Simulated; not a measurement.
**Moving the knobs of a GW run on Sr2TaGaO6 (I4/m)**

A base run on Sr2TaGaO6 (I4/m), then changed inputs.

Program: an electronic-structure code. Level of theory: G0W0 on r2SCAN, plane waves, PAW; PAW set soft_1. Results are calculated unless marked as measured.

### 1. Set-up

Symmetry: I4/m, No. 87, tetragonal system. The conventional cell has a = 5.575 Å, b = 5.575 Å, c = 7.895 Å, α = 90.00°, β = 90.00°, γ = 90.00°. Sr has 12 O at 2.70 to 2.89 Å nearest. Nearest to Ta lie 6 O at 1.97 to 1.98 Å. Nearest to Ga lie 6 O at 1.97 to 1.98 Å. Nearest to O lie 1 Ga at 1.97 Å and 1 Ta at 1.97 Å and 4 Sr at 2.79 Å. O has 1 Ga at 1.98 Å and 1 Ta at 1.98 Å and 4 Sr at 2.70 to 2.89 Å nearest. Farther neighbours and most contacts between anions are not listed.

The cell and positions come from the Crystallography Open Database and are kept as given unless a step says otherwise. Spin-orbit coupling is left out unless a step names it.

### 2. The base run: 4×4×4 mesh, 262 empty bands, screening to 96 eV, plasmon pole, PAW set soft_1 files

G0W0 replaces the xc potential by the self-energy, built once from these orbitals. Only a window of levels is corrected, while the sums run over the empty bands that the input names. This step takes PAW set soft_1 files.

Contents of input.yaml:

```yaml
crystal:
  lattice:
    - [-2.787695, 2.787695, 3.94745]
    - [2.787695, -2.787695, 3.94745]
    - [2.787695, 2.787695, -3.94745]
  atoms:
    - { symbol: Sr, position: [0.75, 0.25, 0.5] }
    - { symbol: Sr, position: [0.25, 0.75, 0.5] }
    - { symbol: Ta, position: [0.5, 0.5, 0.0] }
    - { symbol: Ga, position: [0.0, 0.0, 0.0] }
    - { symbol: O, position: [0.2499, 0.2499, 0.0] }
    - { symbol: O, position: [0.7501, 0.7501, 0.0] }
    - { symbol: O, position: [0.2327, 0.2671, 0.4998] }
    - { symbol: O, position: [0.2671, 0.7673, 0.0344] }
    - { symbol: O, position: [0.7673, 0.7329, 0.5002] }
    - { symbol: O, position: [0.7329, 0.2327, 0.9656] }
kpoints:
  mp_grid: { grid: [4, 4, 4] }
hamiltonian:
  xc: r2scan
  pseudopotentials: { kind: paw, paw: { folder: soft_1 } }
scf:
  occupations: { method: fixed }
gw:
  n_empty_bands: 262
  ecut_chi: 96
  qp_bands: [v3, c3]
  qp_kpoints: band_edges
  screening: { model: godby_needs }
```

Run with:

```bash
$ dft run input.yaml --threads 2 --pin off --max-ram 92160MiB --backend cuda --events-out ev --progress --plain --runs-dir out --devices 1 --max-vram 13GiB
```

Numbers of over 12 decimals in the logs are rounded to 6 here.

The log of the run:

```text
GPUs: using 1 of 1 available (devices: 1).
Engine: dft, x86_64-unknown-linux-gnu
Pseudopotentials: kind: paw
Pseudopotential: Sr, paw, valence charge 10, recommended cutoff 500 eV (meta_gga), soft_1/Sr.paw
Pseudopotential: Ta, paw, valence charge 13, recommended cutoff 500 eV (meta_gga), soft_1/Ta.paw
Pseudopotential: Ga, paw, valence charge 13, recommended cutoff 500 eV (meta_gga), soft_1/Ga.paw
Pseudopotential: O, paw, valence charge 6, recommended cutoff 500 eV (meta_gga), soft_1/O.paw
Functional definition: r2SCAN
  parameter k0 = 0.174
  parameter k1 = 0.065
  parameter a1 = 4.9479
  exchange = r2scan_x(k0 = k0, k1 = k1, a1 = a1)
  correlation = r2scan_c
device memory: the entry about to start is reckoned to put 2.5 GiB on a device that reports 49.2 GiB free (of which the cap on the GPU budget leaves the run 13.0 GiB)
GPU FFT provider: cuFFT
GPU libraries: cuBLAS 13.8.2, cuFFT 12.4.0, cuSOLVER 12.3.4
Crystal: 10 atoms, lattice volume = 122.706 Å³
Basis set: ecut = 500 eV, 3119 PW (Γ), exchange–correlation on 180×180×180 points (64 copies of the dense FFT grid, shifted against one another)
Bands: 51, of which v1, the nominal top of the filled ones, is band 41 counted from 1 (40 counted from 0)
Symmetry: 8 space group operations
Space group: I4/m (ITA 87), of the structure as read, at distance tolerance 5.0e-5 Å
k-points: 14 of 64
Non-local potential: Sr, projectors of the file, l = 0: 3, l = 1: 2, l = 2: 2
Non-local potential: Ta, projectors of the file, l = 0: 3, l = 1: 2, l = 2: 2, l = 3: 1
Non-local potential: Ga, projectors of the file, l = 0: 2, l = 1: 2, l = 2: 3, l = 3: 1
Non-local potential: O, projectors of the file, l = 0: 2, l = 1: 2, l = 2: 1
PAW form: soft (Blöchl's): semilocal exchange-correlation on the pseudo side does not see the compensation charge
PAW frozen core: Sr, regenerated for the run's functional (the file was generated under x = pbe(κ = 0.804, μ = 0.219515), c = pbe(β = 0.066725))
PAW frozen core: Ta, regenerated for the run's functional (the file was generated under x = pbe(κ = 0.804, μ = 0.219515), c = pbe(β = 0.066725))
PAW frozen core: Ga, regenerated for the run's functional (the file was generated under x = pbe(κ = 0.804, μ = 0.219515), c = pbe(β = 0.066725))
PAW frozen core: O, regenerated for the run's functional (the file was generated under x = pbe(κ = 0.804, μ = 0.219515), c = pbe(β = 0.066725))
PAW one-centre angular grid: Sr, 302 points (default); XC on 160 Gauss nodes
PAW one-centre angular grid: Ta, 590 points (default); XC on 160 Gauss nodes
PAW one-centre angular grid: Ga, 590 points (default); XC on 160 Gauss nodes
PAW one-centre angular grid: O, 302 points (default); XC on 160 Gauss nodes
[...]
NSCF: frozen V_eff on 1 k-points
SCF converged after 9 iterations
Free energy (F): -24272.170616 eV
Harris-Foulkes:  -24272.170616 eV  (|F-HF|=6.30e-9)
Internal energy: -24272.170616 eV  (E = F + TS)
E sigma→0 (E₀):  -24272.170616 eV
Fermi energy:    9.653866 eV
--- Per-component energies (eV) ---
  E_band       = -299.514451
  E_kinetic    = 1994.203248
  E_local      = -5132.373009  (includes V_loc(G=0)·N_el)
  E_nonlocal   = 683.925208
  E_hartree    = 2132.146303
  E_xc         = -1122.668240
  E_vxc        = -1276.009748  (∫ρ·V_xc dr)
  E_paw        = -16765.291095  (= ΣΔE_a)
  E_vpaw       = -906.401558  (= ΣTr[D̂ρ^β])
  E_aug_tail   = 0.001812  (compensation charges beyond the density's cutoff)
  E_vtau       = 72.852756  (kinetic-family band-sum trace: ∫τ·v_τ [+ j·A + Jᵃ·Aᵃ] dr)
  E_ewald      = -6060.221522
  E_core_change = -1.893322  (= ΣΔE_core)
  E_smearing   = -0.000000  (= −TS)
  E_closure    = 0.000000  (closes the sum)
  Σ components = -24272.170616   (vs F -24272.170616, Δ=0.00e0)
--- Band table (eV; the first three rows and the last of 14) ---
  k-point 0: bands = [... 37 lower, 9.0755, 9.5762, 9.6539, 9.6539, 14.2228, 14.2228, 14.2507, 15.6782, ... 6 higher]
  k-point 1: bands = [... 37 lower, 8.7698, 9.1022, 9.1144, 9.6252, 14.3020, 14.7875, 14.8027, 16.4690, ... 6 higher]
  k-point 2: bands = [... 37 lower, 8.2142, 8.6903, 8.6937, 9.5917, 14.3948, 15.0896, 15.3724, 15.8450, ... 6 higher]
  k-point 13: bands = [... 37 lower, 8.1344, 8.7274, 8.7274, 9.5658, 14.4073, 15.3806, 15.3806, 15.5896, ... 6 higher]
--- G₀W₀: ω_p = 30.3550 eV, 64 q-points, 262 empty bands' worth ---
  eigenvalues of the whole cell's RPA ε∞ on this k-mesh (on a slab, of 1 + 4πα/V) = 3.9087, 3.9087, 3.9228; static W/v taken at q = 0 is 0.255530
  GN-PPA: 1193394/4411885 pairs with Re ω̃² < 0 across q-mesh
  bands read: the sum over 303 bands ends inside a degenerate multiplet in 2 slots, whose members it reads at an even weight; the widest, k=9: bands 303 to 304 (counted from 1) at 1/2 each
  gw.qp_kpoints: band_edges: 14 of 14 stored k-points solved, in 1 pass; an edge of the gap read off the rows below is read off those points alone
    ik  band        ε_KS         Σx   Σc(E_QP)       V_xc       Z   E_QP_lin       E_QP  E_QP is
     0    39      9.5762   -26.0455     4.6027   -21.2210  0.7974     9.3541     9.3545  root
     0    40      9.6539   -26.2062     4.6200   -21.3844  0.7967     9.4519     9.4522  root
     0    41      9.6539   -26.2062     4.6200   -21.3844  0.7967     9.4519     9.4522  root
     0    42     14.2228   -13.2300    -4.2319   -18.6440  0.8401    15.4103    15.4048  root
     0    43     14.2228   -13.2300    -4.2319   -18.6440  0.8401    15.4103    15.4048  root
     0    44     14.2507   -13.2719    -4.2434   -18.7023  0.8400    15.4429    15.4375  root
     1    39      9.1022   -25.7918     4.6001   -20.9034  0.7987     8.8137     8.8140  root
     1    40      9.1144   -25.8297     4.6012   -20.9406  0.7989     8.8262     8.8265  root
[...]
13    41      9.5658   -26.0656     4.6025   -21.2391  0.7974     9.3415     9.3418  root
    13    42     14.4073   -13.4338    -4.4869   -19.1319  0.8392    15.6247    15.6186  root
    13    43     15.3806   -15.4790    -4.3535   -21.3446  0.8241    16.9014    16.8927  root
    13    44     15.3806   -15.4790    -4.3535   -21.3446  0.8241    16.9014    16.8927  root
```

Elapsed: 78 s, on 1 × NVIDIA H100 80GB HBM3 (shared by 6 runs) with 2 threads of AMD EPYC 7R13 (Zen 3), shared host; peak memory 2.2 GiB; 2 min of CPU time.

Numbers from this step:

```yaml
bands_summed: 303
plasmon_pole_fit_frequency: 30.36 eV
rpa_eps_infinity_on_this_mesh_eigenvalues: 3.909, 3.909, 3.923
plane_waves_in_the_screening_matrix: 259
q_points_in_the_mesh: 64
g0w0_gap_on_the_mesh: 5.953 eV
k_of_the_valence_top: 0, 0, 0
k_of_the_conduction_bottom: 0, 0, 0
starting_gap_on_the_mesh: 4.569 eV
z_at_the_valence_top: 0.7967
z_at_the_conduction_bottom: 0.8401
least_direct_g0w0_gap_on_the_computed_points: 5.953 eV
```

The gap on the mesh goes from 4.57 eV to 5.95 eV, a correction of +1.38 eV. Between the two edge states, bare exchange in place of the xc potential would open the gap by 10.24 eV, and correlation takes back 8.85 eV.

### 3. Variant: plasmon pole at a typed frequency

input.yaml, as its differences from that of step 2:

```diff
@@ -24,4 +24,4 @@
 gw:
-  n_empty_bands: 262
-  ecut_chi: 96
+  n_empty_bands: 278
+  ecut_chi: 100
   qp_bands: [v3, c3]
@@ -29 +29,2 @@
   screening: { model: godby_needs }
+  plasmon_pole_fit_frequency: 25
```

The log of the run:

```text
GPUs: using 1 of 1 available (devices: 1).
[...]
GPU FFT provider: cuFFT
GPU libraries: cuBLAS 13.8.2, cuFFT 12.4.0, cuSOLVER 12.3.4
Crystal: 10 atoms, lattice volume = 122.706 Å³
Basis set: ecut = 500 eV, 3119 PW (Γ), exchange–correlation on 180×180×180 points (64 copies of the dense FFT grid, shifted against one another)
Bands: 51, of which v1, the nominal top of the filled ones, is band 41 counted from 1 (40 counted from 0)
[... 1 set-up line as in the run before ...]
[...]
k-points: 14 of 64
[...]
GPU buffer pool allocated for 91125 grid points (all kernels)
[...]
SCF iter   1: F=—  HF=-24271.971265 eV  |F-HF|=—  |Δ(HF+E_count)|=         —  Δρ=7.09e-2  dr2=3.99e0  dr2_τ=5.44e-1  ethr=3.10e-3  ⟨swp⟩=5.6  Hψ=2735  notcnv=0  defer=98
[...]
SCF iter   9: F=-24272.170616 eV  HF=-24272.170616 eV  |F-HF|=6.30e-9  |Δ(HF+E_count)|=   2.08e-7  Δρ=6.26e-6  dr2=3.13e-8  dr2_τ=5.28e-9  ethr=1.22e-10  ⟨swp⟩=15.7  Hψ=3806  notcnv=0
SCF 1 converged in 9 iterations: F = -24272.170616 eV  dr2 = 3.13e-8
[...]
NSCF: frozen V_eff on 14 k-points
[...]
G₀W₀ screening: q 1/14
[... further progress lines ...]
[...]
SCF converged after 9 iterations
Free energy (F): -24272.170616 eV
[...]
Internal energy: -24272.170616 eV  (E = F + TS)
E sigma→0 (E₀):  -24272.170616 eV
Fermi energy:    9.653866 eV
[...]
--- Band table (eV; the first three rows and the last of 14) ---
  k-point 0: bands = [... 37 lower, 9.0755, 9.5762, 9.6539, 9.6539, 14.2228, 14.2228, 14.2507, 15.6782, ... 6 higher]
  k-point 1: bands = [... 37 lower, 8.7698, 9.1022, 9.1144, 9.6252, 14.3020, 14.7875, 14.8027, 16.4690, ... 6 higher]
  k-point 2: bands = [... 37 lower, 8.2142, 8.6903, 8.6937, 9.5917, 14.3948, 15.0896, 15.3724, 15.8450, ... 6 higher]
  k-point 13: bands = [... 37 lower, 8.1344, 8.7274, 8.7274, 9.5658, 14.4073, 15.3806, 15.3806, 15.5896, ... 6 higher]
--- G₀W₀: ω_p = 25.0000 eV, 64 q-points, 278 empty bands' worth ---
[...]
GN-PPA: 1515334/5027113 pairs with Re ω̃² < 0 across q-mesh
[...]
0    39      9.5762   -26.0455     4.5993   -21.2210  0.7920     9.3507     9.3511  root
     0    40      9.6539   -26.2062     4.6146   -21.3844  0.7912     9.4464     9.4467  root
     0    41      9.6539   -26.2062     4.6146   -21.3844  0.7912     9.4464     9.4467  root
     0    42     14.2228   -13.2300    -4.2404   -18.6440  0.8347    15.4023    15.3963  root
     0    43     14.2228   -13.2300    -4.2404   -18.6440  0.8347    15.4023    15.3963  root
     0    44     14.2507   -13.2719    -4.2507   -18.7023  0.8344    15.4361    15.4303  root
     1    39      9.1022   -25.7918     4.5983   -20.9034  0.7929     8.8118     8.8122  root
     1    40      9.1144   -25.8297     4.6003   -20.9406  0.7932     8.8251     8.8257  root
[...]
13    41      9.5658   -26.0656     4.5991   -21.2391  0.7920     9.3381     9.3384  root
    13    42     14.4073   -13.4338    -4.4950   -19.1319  0.8332    15.6165    15.6104  root
    13    43     15.3806   -15.4790    -4.3783   -21.3446  0.8173    16.8756    16.8680  root
    13    44     15.3806   -15.4790    -4.3783   -21.3446  0.8173    16.8756    16.8680  root
```

The job ended after 80 s (1 × NVIDIA H100 80GB HBM3 (shared by 6 runs) with 2 threads; peak memory 2.3 GiB).

The G0W0 gap on the mesh is 5.950 eV.

Against the base:

```csv
setting,base,variant
empty bands,262,278
screening cutoff (eV),96,100
plasmon pole fit frequency,-,25
```

```csv
quantity,variant,base
starting gap on the mesh,4.569,4.569
G0W0 gap on the mesh,5.950,5.953
least direct G0W0 gap on the computed points,5.950,5.953
Z at the valence top,0.791,0.797
Z at the conduction bottom,0.835,0.840
```

### 4. Summary of results

```
base                              : 5.95 eV, 78 s
plasmon pole at a typed frequency : 5.95 eV, 80 s
```

What this shows: Plasmon pole at a typed frequency: the gap moves by −0.003 eV. The variant differs from the base in empty bands, screening cutoff and plasmon pole fit frequency together, so the change can't be laid to one of them. All runs here use a coarse mesh and modest cutoffs; they test settings and are not final values. The many-body steps are scalar-relativistic: spin-orbit coupling is not in them.

[Paths, hosts, dates, memory and timing lines, banners, echoed tables and standing remarks are left out of the program output.]

[Logs are printed without paths, hosts, clocks, repeated set-up lines and the standing remarks that a program may print on its own settings, such as how far it seeks lower states.]

[Runs of the session that timed out or met a known fault of the program may be left out.]

[Cells called generated may have been cut or substituted from an entry of the Crystallography Open Database or the Materials Project.]

[Hosts, paths, dates, database ids (printed as entryN), source tags and the programs' standing remarks are cut or masked in the printed files.]
